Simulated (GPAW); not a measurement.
# Near-edge structure at the O K edge of IrO2 (P4_2/mnm), part 2 of 2

How does the O K edge of IrO2 (P4_2/mnm) move when the bonds are compressed or stretched?

GPAW 26.7.0; X-ray absorption from dipole matrix elements to empty bands, plane-wave PAW PBE.

So far. Step 10 (Spectrum with XCH, O atom 3): Against the first run the r.m.s. difference is 8 %. The highest intensity below 16 eV goes from 2.8 eV (2.84) to 2.7 eV (2.85).

## Step 12: Spectrum with XCH, O atom 3

Changed against the first core-hole run: volume scale from 1 to 1.06.

The input, xas.py:

```python
import numpy as np
from ase import Atoms
from ase.parallel import parprint, paropen
from gpaw import GPAW, PW, FermiDirac, Mixer, MixerDif, setup_paths
from gpaw.test import gen
setup_paths.insert(0, '.')
gen('O', name='fch1s', xcname='PBE', corehole=(1, 0, 1), write_xml=True)
from gpaw.mpi import world
world.barrier()

atoms = Atoms('Ir4O8',
    cell=[[4.59345773, 0, 3.22054906],
     [0, 4.59345773, 3.22054906],
     [-4.59345773, 0, 3.22054906]],
    scaled_positions=[[0.25, 0.5, 0.75],
     [0.75, 0.5, 0.25],
     [0, 0, 0],
     [0.5, 0, 0.5],
     [0.5577, 0.1923, 0.75],
     [0.0577, 0.1923, 0.25],
     [0, 0.6923, 0.3077],
     [0.5, 0.6923, 0.8077],
     [0.9423, 0.8077, 0.75],
     [0.4423, 0.8077, 0.25],
     [0, 0.3077, 0.6923],
     [0.5, 0.3077, 0.1923]],
    pbc=True)
atoms.calc = calc = GPAW(legacy_gpaw=True, mode=PW(500, force_complex_dtype=True), xc='PBE', setups={4: 'fch1s'},
    kpts={'size': (5, 5, 5), 'gamma': True}, occupations=FermiDirac(0.1),
    charge=-1, mixer=Mixer(0.1, 5, 50), maxiter=150,
    convergence={'density': 0.0001, 'eigenstates': 1e-6}, txt='scf.txt')
energy = atoms.get_potential_energy() + calc.get_reference_energy()
ef = calc.get_fermi_level()
out = dict(energy=energy, fermi=ef, forces=atoms.get_forces().tolist())
parprint(f'all-electron energy {energy:.4f} eV, Fermi level {ef:.4f} eV')
ev = np.array([[calc.get_eigenvalues(k, s) for k in range(len(calc.get_ibz_k_points()))] for s in range(calc.get_number_of_spins())])
out['homo'], out['lumo'], out['counts'] = ev[ev < ef].max(), ev[ev > ef].min(), sorted(set((ev < ef).sum((0, 2)).tolist()))
out['filled'] = (ev[:, 0] < ef).sum(1).tolist()

from ase.units import Ha
from gpaw.xas import dipole_matrix_elements
nb = int(calc.get_number_of_electrons() / 2) + 104
top, nb = nb, nb + 8 + nb // 12
nscf = calc.fixed_density(kpts={'size': (7, 7, 7), 'gamma': True}, nbands=nb,
    convergence={'bands': top, 'eigenstates': 5e-3}, maxiter=60, txt='nscf.txt')
cell = atoms.cell.array
ops = [cell.T @ U.T @ np.linalg.inv(cell.T) for U in nscf.wfs.kd.symmetry.op_scc]
E = np.arange(-6, 34, 0.1)
fwhm = np.interp(E, [4, 25], [0.9, 3.5])
Y, X, zero, highest = 0, 0, 1e9, 1e9
for spin in range(nscf.get_number_of_spins()):
    wfs = nscf.wfs
    mine = wfs.bd.get_slice()  # this rank's bands
    A = dipole_matrix_elements(wfs.setups[4])
    eps = np.zeros((wfs.kd.nibzkpts, nb))
    d = np.zeros((3, A.shape[1], wfs.kd.nibzkpts, nb), complex)
    for kpt in wfs.kpt_u:
        if kpt.s == spin and 4 in kpt.P_ani:
            eps[kpt.k, mine] = kpt.eps_n * Ha
            d[:, :, kpt.k, mine] = (kpt.weight * wfs.nspins / 2) ** 0.5 * np.inner(A, kpt.P_ani[4])
    world.sum(eps)
    world.sum(d)
    T = np.einsum('amkn,bmkn->abkn', d, d.conj()).real
    T = sum(np.einsum('ai,ijkn,bj->abkn', R, T, R) for R in ops) / len(ops)
    empty = eps > ef
    zero, highest = min(zero, eps[empty].min()), min(highest, eps[:, top - 1].min())
    lines = [(eps, T, empty)] if spin == 0 else lines + [(eps, T, empty)]
for eps, T, empty in lines:
    f = np.einsum('aakn->akn', T).reshape(3, -1)
    x = eps.ravel() - zero
    w = np.interp(x, E, fwhm) / 2.35482
    g = np.exp(-0.5 * ((E[:, None] - x) / w) ** 2) / (w * (2 * np.pi) ** 0.5)
    Y = Y + (f * empty.ravel()) @ g.T
    X = X + (f * ~empty.ravel()) @ g.T
out.update(E=E.round(2).tolist(), xas=Y.tolist(), xes=X.tolist(), zero=zero, valid=highest - zero, nk=len(eps), nb=nb)
for i in range(0, len(E), 10):
    parprint(f'{E[i]:7.2f}', *(f'{v:10.3e}' for v in Y[:, i]))
import json
with paropen('out.json', 'w') as f:
    json.dump(out, f)
```

On the command line:

```bash
OMP_NUM_THREADS=1 mpirun -n 4 gpaw python xas.py
```

Wall time 6.7 min (4 MPI ranks of Arm Neoverse V1, shared host); peak memory 0.75 GiB; 27 min of CPU time.

```tsv
E (eV)	first run	this run
-2.0	0.00	0.00
-1.0	0.00	0.00
0.0	0.19	0.22
1.0	0.82	1.22
2.0	2.02	2.28
3.0	2.73	2.34
4.0	0.90	0.54
5.0	0.25	0.18
6.0	0.26	0.33
7.0	0.63	0.80
8.0	1.39	1.59
9.0	1.82	1.81
10.0	1.53	1.40
11.0	1.25	1.05
12.0	1.15	1.17
13.0	1.22	1.24
14.0	1.02	0.97
15.0	0.72	0.69
16.0	0.54	0.53
17.0	0.46	0.45
18.0	0.42	0.42
19.0	0.43	0.46
20.0	0.52	0.57
21.0	0.63	0.68
22.0	0.69	0.70
23.0	0.67	0.67
24.0	0.66	0.68
25.0	0.69	0.73
26.0	0.72	0.75
27.0	0.72	0.75
28.0	0.71	0.76
29.0	0.73	0.80
30.0	0.78	0.87
31.0	0.86	0.96
32.0	0.95	1.04
```

The scaled spectrum changes by 15 % r.m.s. A shift of -0.2 eV leaves 5 %. The highest intensity below 16 eV goes from 2.8 eV (2.84) to 2.6 eV (2.86).

The photon energy of the zero moves by -0.25 eV.

## Step 13: The volumes side by side

```tsv
volume	nearest distance (Å)	shift of the zero (eV)	maximum 1 (eV above own zero)	maximum 2 (eV above own zero)
0.94	1.920	+0.26	3.1	9.1
0.97	1.941	+0.13	2.9	9.0
1	1.960	+0.00	2.8	8.9
1.03	1.980	-0.13	2.7	8.8
1.06	1.999	-0.25	2.6	8.7
```

The curves, each shifted by its zero's change so that they share one photon-energy axis, counted from the zero at V × 1:

```tsv
E (eV)	V × 0.94	V × 0.97	V × 1	V × 1.03	V × 1.06
-2.0	0.00	0.00	0.00	0.00	0.00
-1.0	0.00	0.00	0.00	0.01	0.01
0.0	0.10	0.14	0.19	0.26	0.36
1.0	0.29	0.48	0.82	1.22	1.56
2.0	1.46	1.78	2.02	2.30	2.62
3.0	2.55	2.81	2.73	2.31	1.77
4.0	1.97	1.41	0.90	0.56	0.38
5.0	0.51	0.34	0.25	0.20	0.19
6.0	0.24	0.23	0.26	0.33	0.42
7.0	0.39	0.50	0.63	0.79	0.98
8.0	0.97	1.17	1.39	1.59	1.74
9.0	1.67	1.77	1.82	1.81	1.73
10.0	1.60	1.59	1.53	1.43	1.29
11.0	1.46	1.38	1.25	1.12	1.04
12.0	1.31	1.20	1.15	1.17	1.23
13.0	1.19	1.20	1.22	1.22	1.19
14.0	1.11	1.07	1.02	0.95	0.89
15.0	0.87	0.79	0.72	0.67	0.63
16.0	0.60	0.56	0.54	0.52	0.50
17.0	0.48	0.47	0.46	0.45	0.44
18.0	0.43	0.43	0.42	0.42	0.42
19.0	0.42	0.42	0.43	0.45	0.48
20.0	0.45	0.48	0.52	0.56	0.60
21.0	0.55	0.59	0.63	0.67	0.69
22.0	0.64	0.67	0.69	0.70	0.70
23.0	0.67	0.68	0.67	0.67	0.67
24.0	0.65	0.65	0.66	0.67	0.69
25.0	0.64	0.66	0.69	0.71	0.74
26.0	0.68	0.70	0.72	0.74	0.75
27.0	0.71	0.72	0.72	0.73	0.75
28.0	0.70	0.70	0.71	0.73	0.76
29.0	0.68	0.70	0.73	0.77	0.81
30.0	0.69	0.73	0.78	0.84	0.89
31.0	0.74	0.80	0.86	0.92	0.98
32.0	0.82	0.89	0.95	1.01	1.07
```

## Step 14: What came out

```yaml
absorber_and_edge: O K, atom 3 of the ground-state input (counted from 1)
surroundings: 1 Ir at 1.96 Å and 2 Ir at 2.00 Å (distorted trigonal planar, site symmetry m2m)
highest_intensity_below_16_ev: 2.8 eV above the zero, height 2.84
photon_energy_of_the_zero_with_the_added_terms: 529.8 eV (raw 538.7 eV; uncertain by a few eV)
```

From V × 0.94 to V × 1.06 the nearest distance grows by 0.078 Å and the zero moves by -0.51 eV. Above their own zero, the maxima move from 3.1 to 2.6 eV and from 9.1 to 8.7 eV. The O K edge of atom 3, with 1 Ir at 1.96 Å and 2 Ir at 2.00 Å (distorted trigonal planar, site symmetry m2m), has its highest intensity of the first 16 eV at 2.8 eV above the zero, near 533 eV in photon energy (uncertain by a few eV), 2.8 times the mean level of the first 20 eV (Gaussian full width 0.9 eV up to 4 eV, rising linearly to 3.5 eV at 25 eV). At the O K edge of atom 3 polarisation matters most near 2.7 eV, where the curves differ by 2.5 on this scale. The unit cell's mesh shows no gap over 0.35 eV. That is right for a metallic compound; for a small-gap or correlated insulator it would be the fault of the functional or of the assumed magnetic order, and the hole would be screened too well. The holes are only 5.5 Å apart, so the shape is probably not converged with cell size; no larger cell was run here. The structure is a published determination, not relaxed.

[Logs are printed without paths, hosts, clocks, repeated set-up lines and the standing remarks that a program may print on its own settings, such as how far it seeks lower states.]

[Hosts, paths, dates, database ids (printed as entryN), source tags and the programs' standing remarks are cut or masked in the printed files.]

[Lists of maxima count a maximum above −3 eV only where it reaches 4 % of the highest in the window and stands out from its surroundings by 2 % of it (1.5 % where it reaches 55 %); shoulders and weaker maxima are passed over, and of the rest the first, up to two pre-edge ones and the few strongest are named.]
